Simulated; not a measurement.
# Magnetic state of CsEuBr3 from several starts, part 2 of 2

Aim: find out whether CsEuBr3 carries moments, and which collinear order costs least.

Plane-wave spin-polarised DFT; first run at PBEsol with U = 6 eV on Eu f; each input names its own settings.

So far, largest site moment (μB): 6.89 in steps 2, 3 and 4.

## (5) Start 4: antiferro q=(0,0,1/2) +−+−+−+−

Level of this step: PBEsol with U = 6 eV on Eu f; plane-wave spin-polarised DFT, collinear, default PAW files, self-consistent single point.

Wavevectors q are in fractions of the reciprocal vectors of the first cell as typed.

The cell is doubled to 40 atoms to hold this order.

The input, input.yaml:

```yaml
crystal:
  lattice:
    - [8.3027, 0.0, 0.0]
    - [0.0, 11.785, 0.0]
    - [0.0, 0.0, 16.484]
  atoms:
    - { symbol: Cs, position: [0.9664, 0.25, 0.49625] }
    - { symbol: Cs, position: [0.9664, 0.25, 0.99625] }
    - { symbol: Cs, position: [0.0336, 0.75, 0.00375] }
    - { symbol: Cs, position: [0.0336, 0.75, 0.50375] }
    - { symbol: Cs, position: [0.5336, 0.75, 0.24625] }
    - { symbol: Cs, position: [0.5336, 0.75, 0.74625] }
    - { symbol: Cs, position: [0.4664, 0.25, 0.25375] }
    - { symbol: Cs, position: [0.4664, 0.25, 0.75375] }
    - { symbol: Eu, position: [0.0, 0.0, 0.25], spin: 7.0 }
    - { symbol: Eu, position: [0.0, 0.0, 0.75], spin: -7.0 }
    - { symbol: Eu, position: [0.0, 0.5, 0.25], spin: 7.0 }
    - { symbol: Eu, position: [0.0, 0.5, 0.75], spin: -7.0 }
    - { symbol: Eu, position: [0.5, 0.0, 0.0], spin: 7.0 }
    - { symbol: Eu, position: [0.5, 0.0, 0.5], spin: -7.0 }
    - { symbol: Eu, position: [0.5, 0.5, 0.0], spin: 7.0 }
    - { symbol: Eu, position: [0.5, 0.5, 0.5], spin: -7.0 }
    - { symbol: Br, position: [0.5084, 0.25, 0.02785] }
    - { symbol: Br, position: [0.5084, 0.25, 0.52785] }
    - { symbol: Br, position: [0.4916, 0.75, 0.47215] }
    - { symbol: Br, position: [0.4916, 0.75, 0.97215] }
    - { symbol: Br, position: [0.9916, 0.75, 0.27785] }
    - { symbol: Br, position: [0.9916, 0.75, 0.77785] }
    - { symbol: Br, position: [0.0084, 0.25, 0.22215] }
    - { symbol: Br, position: [0.0084, 0.25, 0.72215] }
    - { symbol: Br, position: [0.2061, 0.02888, 0.3976] }
    - { symbol: Br, position: [0.2061, 0.02888, 0.8976] }
    - { symbol: Br, position: [0.7939, 0.52888, 0.1024] }
    - { symbol: Br, position: [0.7939, 0.52888, 0.6024] }
    - { symbol: Br, position: [0.2939, 0.97112, 0.1476] }
    - { symbol: Br, position: [0.2939, 0.97112, 0.6476] }
    - { symbol: Br, position: [0.7061, 0.47112, 0.3524] }
    - { symbol: Br, position: [0.7061, 0.47112, 0.8524] }
    - { symbol: Br, position: [0.7939, 0.97112, 0.1024] }
    - { symbol: Br, position: [0.7939, 0.97112, 0.6024] }
    - { symbol: Br, position: [0.2061, 0.47112, 0.3976] }
    - { symbol: Br, position: [0.2061, 0.47112, 0.8976] }
    - { symbol: Br, position: [0.7061, 0.02888, 0.3524] }
    - { symbol: Br, position: [0.7061, 0.02888, 0.8524] }
    - { symbol: Br, position: [0.2939, 0.52888, 0.1476] }
    - { symbol: Br, position: [0.2939, 0.52888, 0.6476] }
magnetization:
  spin_polarized: true
kpoints:
  mp_grid: { grid: [4, 2, 2] }
hamiltonian:
  xc: pbesol
  hubbard:
    sites: [{ species: Eu, l: f, u_eff: 6.0 }]
    projectors: ortho-atomic
scf:
  occupations: { method: fermi_dirac, width: 0.05 }
checkpoint:
  write: ground.run
  compress: false
  write_wavefunctions: false
  write_every: 100000
```

Run with:

```
dft run input.yaml --threads 32 --pin off --max-ram 92160MiB --backend cuda --events-out ev --progress --plain --runs-dir out --max-vram 78GiB
```

Numbers of over 12 decimals in the logs are rounded to 6 here.

Output:

```text
[...]
Crystal: 40 atoms, lattice volume = 1612.915 Å³
Basis set: ecut = 420 eV, 31455 PW (Γ)
Bands: 263, of which v1, the nominal top of the filled ones, is band 188 counted from 1 (187 counted from 0)
Symmetry: 4 space group operations
[...]
k-points: 12 of 16 (time reversal used)
[...]
Starting magnetic order: antiferromagnet; a translation exchanges its spin sublattices: spin-degenerate at every k-point
[...]
SCF iter   7: F=—  HF=-179753.928245 eV  |F-HF|=—  |Δ(HF+E_count)|=   9.09e-4  Δρ=4.04e-5 (↑2.82e-5 ↓4.04e-5)  dr2=5.93e-5  dr2_m=8.05e-6  M=0.000 μB ∫|m|=56.871 μB  β_m=0.94  ethr=5.04e-8  ⟨swp⟩=2.6  Hψ=11455  notcnv=0  defer=5
[...]
SCF 1 converged in 6 iterations: F = -179753.928308 eV  dr2 = 8.17e-9
[...]
SCF converged after 13 iterations (7 of them in the search for the orbital order of the open f shells)
[...]
Occupation matrices written to <dir>
```

Elapsed: 18 s, on 1 × NVIDIA GB200 with 32 threads of Arm Neoverse V2, shared host; peak memory 3.8 GiB.

The run ends antiferromagnetic, with moments up to 6.89 μB.

## (6) Run 5 (antiferro +−−+)

The input, input.yaml:

```yaml
crystal:
  lattice:
    - [8.3027, 0.0, 0.0]
    - [0.0, 11.785, 0.0]
    - [0.0, 0.0, 8.242]
  atoms:
    - { symbol: Cs, position: [0.9664, 0.25, 0.9925] }
    - { symbol: Cs, position: [0.0336, 0.75, 0.0075] }
    - { symbol: Cs, position: [0.5336, 0.75, 0.4925] }
    - { symbol: Cs, position: [0.4664, 0.25, 0.5075] }
    - { symbol: Eu, position: [0.0, 0.0, 0.5], spin: 7.0 }
    - { symbol: Eu, position: [0.0, 0.5, 0.5], spin: -7.0 }
    - { symbol: Eu, position: [0.5, 0.0, 0.0], spin: -7.0 }
    - { symbol: Eu, position: [0.5, 0.5, 0.0], spin: 7.0 }
    - { symbol: Br, position: [0.5084, 0.25, 0.0557] }
    - { symbol: Br, position: [0.4916, 0.75, 0.9443] }
    - { symbol: Br, position: [0.9916, 0.75, 0.5557] }
    - { symbol: Br, position: [0.0084, 0.25, 0.4443] }
    - { symbol: Br, position: [0.2061, 0.02888, 0.7952] }
    - { symbol: Br, position: [0.7939, 0.52888, 0.2048] }
    - { symbol: Br, position: [0.2939, 0.97112, 0.2952] }
    - { symbol: Br, position: [0.7061, 0.47112, 0.7048] }
    - { symbol: Br, position: [0.7939, 0.97112, 0.2048] }
    - { symbol: Br, position: [0.2061, 0.47112, 0.7952] }
    - { symbol: Br, position: [0.7061, 0.02888, 0.7048] }
    - { symbol: Br, position: [0.2939, 0.52888, 0.2952] }
magnetization:
  spin_polarized: true
kpoints:
  mp_grid: { grid: [4, 2, 4] }
hamiltonian:
  xc: pbesol
  hubbard:
    sites: [{ species: Eu, l: f, u_eff: 6.0 }]
    projectors: ortho-atomic
scf:
  occupations: { method: fermi_dirac, width: 0.05 }
checkpoint:
  write: ground.run
  compress: false
  write_wavefunctions: false
  write_every: 100000
```

Output:

```text
[...]
Crystal: 20 atoms, lattice volume = 806.458 Å³
Basis set: ecut = 420 eV, 15727 PW (Γ)
Bands: 134, of which v1, the nominal top of the filled ones, is band 94 counted from 1 (93 counted from 0)
Symmetry: 4 space group operations
[...]
k-points: 18 of 32
[...]
SCF iter   1: F=—  HF=-89876.965459 eV  |F-HF|=—  |Δ(HF+E_count)|=         —  Δρ=1.34e-4 (↑1.34e-4 ↓5.14e-5)  dr2=1.61e-4  dr2_m=3.32e-5  M=-0.000 μB ∫|m|=28.431 μB  ethr=8.43e-8  ⟨swp⟩=4.9  Hψ=57238  notcnv=0
[...]
SCF 1 converged in 6 iterations: F = -89876.965545 eV  dr2 = 5.24e-8
[...]
SCF converged after 13 iterations (7 of them in the search for the orbital order of the open f shells)
[...]
Occupation matrices written to <dir>
```

The job ended after 7 s (1 × NVIDIA GB200 with 32 threads; peak memory 1.9 GiB; 77 s of CPU time).

The run ends antiferromagnetic, with moments up to 6.90 μB, 0.0945 meV an atom below the first run in free energy.

## (7) The states side by side

Lowest of the starts tried; no proof of the ground state. Ranking, by row:

```
                   typed order        final state  order kept  energy over the lowest (meV an atom)  energy (meV a magnetic atom)  largest moment (μB)  net moment (μB a cell)  atoms
                antiferro +--+  antiferromagnetic         yes                                     0                             0                6.896                       0     20
                antiferro ++--  antiferromagnetic         yes                                 0.046                          0.23                6.895                       0     20
                antiferro +-+-  antiferromagnetic         yes                                 0.055                         0.277                6.894                       0     20
antiferro q=(0,0,1/2) +-+-+-+-  antiferromagnetic         yes                                  0.07                         0.348                6.893                       0     40
                    ferro ++++      ferromagnetic         yes                                 0.094                         0.472                6.892                      28     20
```

## (8) Against a Heisenberg model

Couplings from a run on the lowest state (constrained moments), the nearest shells, then any above a tenth of the largest J:

```
 pair  distance (Å)  mean J (meV)  range within the shell (meV)
Eu–Eu          5.85        0.0202                             0
Eu–Eu          5.89       0.00978                             0
Eu–Eu          8.24        0.0011                             0
Eu–Eu          8.30       0.00154                             0
Eu–Eu         10.13        8.0e-5                             0
Eu–Eu         10.18        6.0e-5                             0
```

With E = −Σ J e·e over ordered pairs, summed pair by pair out to 11.70 Å, the orders cost (meV a magnetic atom):

```
                   typed order  self-consistent  from the couplings
                antiferro +--+              0.0                 0.0
                antiferro ++--              0.2                 0.0
                antiferro +-+-              0.3                -0.1
antiferro q=(0,0,1/2) +-+-+-+-              0.3                -0.1
                    ferro ++++              0.5                -0.2
```

## (9) Summary of results

| Quantity | Value |
| --- | --- |
| lowest state found | antiferromagnetic (typed antiferro +−−+) |
| largest site moment in that state | 6.90 μB |
| net moment a cell in that state | 0 μB |
| next state | antiferromagnetic, 0.230 meV a magnetic atom higher |

Of the runs that finished, the antiferromagnetic state from the start «antiferro +−−+» lies lowest, with moments up to 6.90 μB, 0.23 meV a magnetic atom below the next, another antiferromagnetic state. The two lowest states lie so close that the mesh, the functional or spin–orbit coupling could swap them. The moments on Eu change by no more than 1 % between the orders, so they keep their size. A coupling run on the lowest state with moments reads a negative rotation (-0.81 meV a cell at q = (0.00, 0.00, 0.00) of its cell, a point of a coarse mesh), so another order, collinear or not, may lie lower; for orders in the ranking the self-consistent energies outweigh this reading. The couplings rank the orders otherwise than the self-consistent runs; why was not tested.

Caveats: Only 5 distinct end states were reached, which is no proof of the ground state: further patterns and wavevectors are not in the ranking. The cell is a database entry; whether it is the phase that this substance takes at low temperature was not checked, so the results belong to this structure alone. The 4f shell is half filled, so it carries no orbital moment to first order.

[Logs and program files are shortened in this print: banners, set-up blocks, solver, clock and traceback lines can be left out without a mark of their own.]

[Logs are printed without paths, hosts, clocks, repeated set-up lines and the standing remarks that a program may print on its own settings, such as how far it seeks lower states.]

[Hosts, paths, dates, database ids (printed as entryN), source tags and the programs' standing remarks are cut or masked in the printed files.]

[Where a cell is said to come from a database of computed structures, the database is the Materials Project.]
